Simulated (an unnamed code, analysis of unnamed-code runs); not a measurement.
# V_Si-V_Si in Si (Fd-3m), charge 0, part 2 of 2

Wanted: the geometry of V_Si-V_Si at charge 0 in Si (Fd-3m), and the states that it brings. We take a cell of 64 host atoms with 2 Si taken out.

unnamed code; plane-wave PAW DFT, r2SCAN; relaxation and single points of a defect supercell.

So far: Set-up; Relaxation, r2SCAN.

## Step 3: Single point

Level of this step: plane-wave PAW DFT, r2SCAN; single point of a neutral defect supercell on the structure relaxed with r2SCAN (unnamed code).

Defect states can disperse in a cell of this size, so the energy is taken again at a 2×2×2 shifted mesh, on the relaxed structure. This run also reports how far each state near the gap is spread, and the spin density at the nuclei.

The sampling is now a 2×2×2 shifted mesh.

Contents of q0_M2.point/input.yaml:

```yaml
crystal:
  checkpoint: "../q0_M2.relax_smeared.run"
  host: checkpoint
basis:
  ecutwfc: 500
  xc_grid: 2
hamiltonian:
  xc: r2scan
kpoints:
  mp_grid: { grid: [2, 2, 2], shift: [0.5, 0.5, 0.5] }
magnetization:
  spin_polarized: true
  initial_magnetization: 2
  spin_locking: { lock_magnetization: hard }
scf:
  occupations: { method: fermi_dirac, width: 0.01 }
  max_iter: 60
output:
  forces: true
  eigenvalues: true
  charged_corrections:
    epsilon: 13.23
    static_epsilon: 13.23
    defect_position: [0.4375, 0.4375, 0.5625]
  eigenstates: { localisation: true }
  populations: true
  efg: {}
  band_densities: [{ bands: [v1, v1] }, { bands: [c1, c1] }]
  write_density: true
  write_potential: true
  volumetric_format: npy
  elf: true
checkpoint:
  read: "../q0_M2.relax_smeared.run"
  write: "../q0_M2.point.run"
  compress: false
  write_wavefunctions: false
  write_every: 100000
```

The run is started by

```sh
$ dft run input.yaml --threads 4 --pin off --max-ram 8478MiB --backend cpu --events-out ev --progress --plain --runs-dir out
```

Numbers of over 12 decimals in the logs are rounded to 6 here.

The log of the run:

```text
[...]
crystal.checkpoint: the structure is that of <dir>, a `relax` run, at its step 5: its result, under r2scan at a charge of 0 e; 62 atoms read, 0 with a starting moment; crystal.structure_sha256 for this input is
[...]
Crystal: 62 atoms, lattice volume = 1290.932 Å³
Basis set: ecut = 500 eV, 32795 PW (Γ), exchange–correlation on 160×160×160 points (8 copies of the dense FFT grid, shifted against one another)
Bands: 187, of which v1, the nominal top of the filled ones, is band 124 counted from 1 (123 counted from 0)
Symmetry: 1 space group operations
[...]
k-points: 4 of 8 (time reversal used)
[...]
Stability of the state it starts from, as read at its close in the collinear treatment: not read, because the mixer in use, unlike msr1, does not test its closes by its own steps (another_mixer); its run was given moments
Starting moments: Σ|m| = 2 μB on 62 of 62 sites; this step starts from the density that it was given
[...]
SCF iter  14: F=-39615.973104 eV  HF=-39615.973104 eV  |F-HF|=4.87e-10  |Δ(HF+E_count)|=   6.91e-9  Δρ=2.09e-7 (↑2.09e-7 ↓1.89e-7)  dr2=2.46e-9  dr2_τ=3.79e-12  dr2_m=1.23e-10  M=2.000 μB ∫|m|=2.335 μB  ethr=4.70e-12  ⟨swp⟩=8.0  Hψ=7533  notcnv=0
SCF 1 converged in 14 iterations: F = -39615.973104 eV  dr2 = 2.46e-9
[...]
this state was not tested for a lower state beside it, because the mixer in use, unlike msr1, does not test its closes by its own steps (another_mixer; see scf.mixing.algorithm and scf.lower_state_search)
SCF converged after 14 iterations
Magnetization: 2.0000 μB (125.0000 up, 123.0000 down)
Absolute magnetization: 2.3423 μB (∫|ρ↑−ρ↓|, with the PAW one-centre terms)
[...]
Per-site moments (μB) at R_I (Å): [(-0.000254411, 0.968959), (0.00515281, 0.969486), (0.00508911, 0.969560), [... 59 left out ...]
Free energy (F): -39615.973104 eV
[...]
Internal energy: -39615.967387 eV  (E = F + TS)
E sigma→0 (E₀):  -39615.970246 eV
Entropy (-TS):   -0.005718 eV (-0.092 meV/atom)
Fermi energy:    5.851638 (↑ 5.851638, ↓ 5.714372) eV
[...]
--- Forces (eV/Å), atoms counted from 1 ---
  atom   1  Si     0.02877288     0.02926774    -0.02831793
  atom   2  Si     0.02052705     0.07717877    -0.01834068
  [... 9 atoms left out ...]
  atom  12  Si     0.09314944     0.08719402     0.15592344
  [... 9 atoms left out ...]
  atom  22  Si     0.14708017    -0.10614077     0.07292295
  [... 3 atoms left out ...]
  atom  26  Si     0.08291251    -0.14259342    -0.10482975
  atom  27  Si    -0.00172435     0.03235619    -0.03731540
  atom  28  Si    -0.03374147     0.00223120     0.04834156
  [... 1 atom left out ...]
  atom  30  Si    -0.04153104     0.00117811     0.03484493
  [... 6 atoms left out ...]
  atom  37  Si    -0.09365540     0.15312914     0.08266734
  [... 3 atoms left out ...]
  atom  41  Si    -0.14699426     0.07839354    -0.10769784
  [... 14 atoms left out ...]
  atom  56  Si     0.04296561     0.03450189     0.00060770
  [... 2 atoms left out ...]
  atom  59  Si    -0.08003259    -0.10281696    -0.13997262
  [... 3 atoms left out ...]
  max |Σ_I F_I| component: 1.04e-2 eV/Å
--- PAW observables at the nuclei: V_zz in 10²¹ V/m², potentials from the cell's mean, atoms counted from 1 ---
  [... 22 lines on atoms farther from the defect left out ...]
  atom  12  Si V_zz =    +4.721286   η = 0.1155   by run symmetry: allowed
            electrostatic potential = -1357.179112 V   contact ρ = 12792.182643 e/Å³   contact ρ_s (e/Å³): all electrons +1.637536, valence +1.550832
  [... 18 lines on atoms farther from the defect left out ...]
  atom  22  Si V_zz =    +4.684538   η = 0.1145   by run symmetry: allowed
[...]
atom  26  Si V_zz =    +4.642299   η = 0.1133   by run symmetry: allowed
[...]
atom  27  Si V_zz =    +1.053902   η = 0.0902   by run symmetry: allowed
[...]
atom  28  Si V_zz =    +1.032844   η = 0.0578   by run symmetry: allowed
[...]
atom  30  Si V_zz =    +1.048322   η = 0.0759   by run symmetry: allowed
[...]
atom  37  Si V_zz =    +4.706198   η = 0.1177   by run symmetry: allowed
[...]
atom  41  Si V_zz =    +4.695286   η = 0.1145   by run symmetry: allowed
[...]
atom  56  Si V_zz =    +1.047569   η = 0.0787   by run symmetry: allowed
[...]
atom  59  Si V_zz =    +4.637614   η = 0.1147   by run symmetry: allowed
[...]
--- Band table (eV; the first three rows and the last of 8) ---
[...]
[... further k-points left out ...]
--- Löwdin populations: 62 sites ---
  site symbol       q [e]    m [muB]
     0     Si      3.9568    -0.0008
     1     Si      3.9545     0.0117
  [... 9 atoms left out ...]
    11     Si      3.9963     0.2306
  [... 9 atoms left out ...]
    21     Si      3.9962     0.2646
  [... 3 atoms left out ...]
    25     Si      3.9972     0.2772
    26     Si      3.9506     0.0074
    27     Si      3.9507     0.0075
  [... 1 atom left out ...]
    29     Si      3.9505     0.0069
  [... 6 atoms left out ...]
    36     Si      3.9966     0.2266
  [... 3 atoms left out ...]
    40     Si      3.9961     0.2655
  [... 14 atoms left out ...]
    55     Si      3.9506     0.0069
  [... 2 atoms left out ...]
    58     Si      3.9969     0.2826
  [... 3 atoms left out ...]
  spilling = 0.010216 (of n_electrons = 248.000000)
--- Band densities, each state counted as filled ---
  window                                       electrons  max residual (eV)  cut levels
  bands: [v1, v1]                    1.000000 + 1.000000             4.3e-4           0
  bands: [c1, c1]                    1.000000 + 1.000000             3.8e-4           0
```

Run time: 7.4 min. Hardware: 4 threads of Arm Neoverse V1, shared host; peak memory 6.4 GiB.

In the SCF lines HF is the Harris–Foulkes energy and dr2 the Hartree energy of the density residual, in eV; the loop may stop once dr2 is under the threshold and the program's other checks hold. Hψ counts applications of the Hamiltonian.

Under r2SCAN at a 2×2×2 shifted mesh the largest force component on this structure is 0.16 eV/Å, so it isn't at rest in these settings.

States next to the filling edge at the first k-point, on the run's own zero (eigenstates.tsv). The participation number counts the atoms that a state is spread over, of 62; bands count from 0.

```
spin  band  energy (eV)  occupation  participation  largest share on  share
down   117        4.718        1.00           47.6               Si1   0.04
down   118        4.884        1.00           54.8              Si54   0.03
down   119        4.946        1.00           37.4              Si12   0.06
down   120        5.134        1.00           24.1              Si41   0.09
down   121        5.277        1.00           53.0              Si59   0.03
down   122        5.385        1.00           58.7              Si12   0.03
down   123        6.043        0.00           11.8              Si12   0.20
down   124        6.245        0.00           17.4              Si37   0.13
down   125        6.301        0.00           17.1              Si59   0.16
down   126        6.919        0.00           33.7              Si26   0.07
down   127        6.974        0.00           37.1              Si41   0.07
  up   120        4.937        1.00           41.1              Si26   0.06
  up   121        5.228        1.00           52.3              Si12   0.03
  up   122        5.333        1.00           56.2              Si59   0.04
  up   123        5.612        1.00           10.6              Si59   0.22
  up   124        5.820        0.96           17.2              Si26   0.14
  up   125        5.842        0.72           16.8              Si12   0.15
  up   126        6.469        0.00           15.4              Si37   0.12
  up   127        6.931        0.00           60.0               Si9   0.02
  up   128        6.973        0.00           59.5               Si1   0.02
  up   129        6.982        0.00           57.0              Si55   0.02
  up   130        7.386        0.00           60.5               Si8   0.02
```

Valence electrons by atom (Löwdin), nearest atoms first, with the excess over far atoms of the same element, which can also hold differences between inequivalent host sites (the log counts sites from 0):

```
atom  distance from the centre (Å)  electrons  excess
Si22                          2.93      3.996   0.040
Si26                          2.93      3.997   0.041
Si12                          2.93      3.996   0.040
Si37                          2.93      3.997   0.040
Si59                          2.93      3.997   0.041
Si41                          2.94      3.996   0.040
Si27                          3.97      3.951  -0.006
Si28                          3.97      3.951  -0.006
```

The largest moments in the atoms' spheres: Si59 0.10, Si26 0.10, Si41 0.09, Si22 0.09, Si12 0.08, Si37 0.08 μB.

Contact couplings A = (2/3) μ0 ge μB gN μN ρs / (2S h), for each element's most abundant magnetic isotope:

```
atom  isotope  distance from the centre (Å)  contact spin density (e/Å³)  A (MHz)
Si59     29Si                          2.93                         1.83   -120.6
Si26     29Si                          2.93                         1.80   -118.7
Si22     29Si                          2.93                         1.77   -116.5
Si41     29Si                          2.94                         1.76   -116.2
Si12     29Si                          2.93                         1.64   -107.8
Si37     29Si                          2.93                         1.62   -107.0
Si62     29Si                          6.77                        0.334    -22.0
Si16     29Si                          6.76                        0.329    -21.7
Si32     29Si                          6.78                        0.326    -21.5
Si23     29Si                          6.76                        0.325    -21.4
```

Spin density in the ac plane at fractional y = 0.437, through the centre.

Ten even steps from '0' (-0.001 e/Å³) to '9' (0.076 e/Å³), each cell a mean:
```
1100000000000000000000000000000
0000000000000000000000000000000
0000000000000000000000000000000
0000000000000000000000000000000
0000000012110000000000000000000
0000000246521000000000000000000
0000002589631000000000000000000
0000002577420000000000000000000
0000001232100000000000000000000
0000000010000000000000000000000
0000000000000000000000000000000
0000000000000000001110000000000
0000000000000000123321000000000
0000000000000001257641000000000
0000000000000001367530000000000
0000000000000001233210000000000
0000000000000000010000000000000
0000000000000000000000000000000
0000000000000000000000000000000
0000000000000000000000000000000
0000000000000000000000000010000
0000000000000000000000000000000
0000000000000000000000000000000
0100000000000000000000000000000
```
Columns run along a (10.9 Å), rows up along c (10.9 Å).

ELF in the ac plane at fractional y = 0.437, through the centre. It is the smooth field of the valence electrons, not physical close to the nuclei.

Ten even steps from '0' (0.02) to '9' (0.95), each cell a mean:
```
7998632100024556899752100013555
8999754210001347999854310001245
7887567531000135898656641000124
3555799864210002455689974210001
1246899976541001235899975431000
0124788767763000113689755764100
0001466678874100001356568997421
1000146789863100000123589997543
4100024677641000000012368875676
7421001222210000000000135556999
7542100000000000011100002358999
5676310000000001344431000136887
7999642100000013678764200013555
8999744310000014799866410001245
7887567641100014787667642000124
3555799963210003676789974210001
1236899964421001356899975431000
0014788656753100113588766764200
0001355579986310000245568997421
1000124699986432000023589997543
4100012478865675210001368875676
7421000145558998531000135557999
7543100013479998643200012358999
5676310001257886566420001136887
```
Columns run along a (10.9 Å), rows up along c (10.9 Å).

Electrostatic potential energy in the ac plane at fractional y = 0.437, through the centre. With pseudopotentials it is smooth inside the atoms' cores, unlike the true potential.

Ten even steps from '_' (-21 eV) to '@' (11 eV), each cell a mean:
```
..--**##%%%%@@@@@@@@@@@@%%##==..::++##%%%%%%@@@@@@@@@@@@%%++::
******++++**%%%%@@@@@@@@@@%%##******++++++##%%@@@@@@@@@@%%##**
%%##++..__--##%%@@@@@@@@@@@@%%%%%%**::__::++%%@@@@@@@@@@@@@@%%
@@%%++::::==**####%%@@@@@@@@@@@@%%**--..--**##%%%%%%@@@@@@@@@@
@@%%##********==--**##@@@@@@@@@@@@%%********++==++##%%@@@@@@@@
@@@@@@%%%%##--____::**%%@@@@@@@@@@@@%%%%##**..__::**%%@@@@@@@@
@@@@@@@@%%##==____--##%%@@@@@@@@@@@@@@@@%%**::..--**##%%%%%%@@
@@@@@@@@@@%%##****##%%@@@@@@@@@@@@@@@@@@%%##********++==++##%%
@@@@@@@@@@@@@@%%%%@@@@@@@@@@@@@@@@@@@@@@@@@@%%%%##**::__::**%%
%%%%%%@@@@@@@@@@@@@@@@@@@@@@@@@@@@@@@@@@@@@@@@@@%%**--..--**##
==++##%%@@@@@@@@@@@@@@@@@@@@@@@@@@@@@@@@@@@@@@@@%%%%##******++
__::**%%@@@@@@@@@@@@@@@@@@@@@@@@@@@@@@@@@@@@@@@@@@@@%%%%##++..
..==**####%%%%@@@@@@@@@@@@@@@@@@@@@@%%##%%%%@@@@@@@@@@@@%%++::
******++==++##%%@@@@@@@@@@@@@@@@%%##++--==**%%@@@@@@@@@@%%##**
%%##++..__--**%%@@@@@@@@@@@@@@@@%%**..____==##%%@@@@@@@@@@@@%%
@@%%**--::==**####%%%%@@@@@@@@@@%%**::..::++####%%%%@@@@@@@@@@
@@%%%%##******====**##%%@@@@@@@@@@%%********++==++##%%@@@@@@@@
@@@@@@%%%%##==____--**%%@@@@@@@@@@@@%%%%##**::__::++%%@@@@@@@@
@@@@@@@@@@##++::..==**##%%%%@@@@@@@@@@@@%%**--..--**####%%%%@@
@@@@@@@@@@%%##********++++**%%@@@@@@@@@@@@%%##******++==++##%%
@@@@@@@@@@@@@@%%%%##==____==##%%@@@@@@@@@@@@%%%%##++..__::**%%
##%%%%@@@@@@@@@@%%##==::::++####%%%%@@@@@@@@@@@@%%**--..--**##
==++##%%@@@@@@@@@@%%##********==++**%%@@@@@@@@@@%%%%##******++
__::**%%@@@@@@@@@@@@@@%%%%**--____==##%%@@@@@@@@@@@@%%%%##++..
```
Columns run along a (10.9 Å; values clipped at the 3rd and 97th percentile), rows up along c (10.9 Å).

From the caveats of place-levels on the r2SCAN run of this state at a 2×2×2 shifted mesh, each cut to its opening words:

- charge 0 (2 μB): flagged: stability check not made

## Step 4: Results

| Quantity | Value |
| --- | --- |
| charge | 0 |
| total moment | 2.00 μB, locked in the input |
| energy gained in the first finished relaxation of this state as set up | 1.18 eV, from the randomly displaced start |
| largest displacement from the ideal sites | 0.07 Å |
| atoms nearest to the centre | Si 2.93, Si 2.93, Si 2.93, Si 2.93, Si 2.93, Si 2.94 Å |
| states at the filling edge | filled in part |

**Reading.** At charge 0 the cell relaxes by 1.18 eV from its start (a figure that depends in part on that start) in its first finished relaxation; after the last one (r2SCAN) atoms stand up to 0.07 Å from the ideal sites. place-levels (r2SCAN) holds charge 0 at 2 μB (lowest) and 0 μB (0.03 eV over the lowest), and puts (+1/0) at 0.04 eV and (0/−1) at 0.42 eV above the valence top, with a gap of 0.77 eV. The energy fell by 1.184 eV from the randomly displaced start; against the sites as typed, Si37 ends farthest off, by 0.07 Å, once the mean shift is taken out. Under r2SCAN at a 2×2×2 shifted mesh, some levels at the filling edge are filled in part, under a smearing of 0.01 eV. Limits: r2SCAN makes the gap too small and tends to spread out bound carriers; force components of up to 0.16 eV/Å remain in a run at the final settings.

[Logs are printed without paths, hosts, clocks, repeated set-up lines and the standing remarks that a program may print on its own settings, such as how far it seeks lower states.]

[Hosts, paths, dates, database ids (printed as entryN), source tags and the programs' standing remarks are cut or masked in the printed files.]

[A defect's name tells the site on which it was built; relaxed atoms can leave that site.]

[For some hosts the program warned that the k-mesh of the response run may be too coarse for force constants and the static dielectric constant; such warnings are not shown here.]
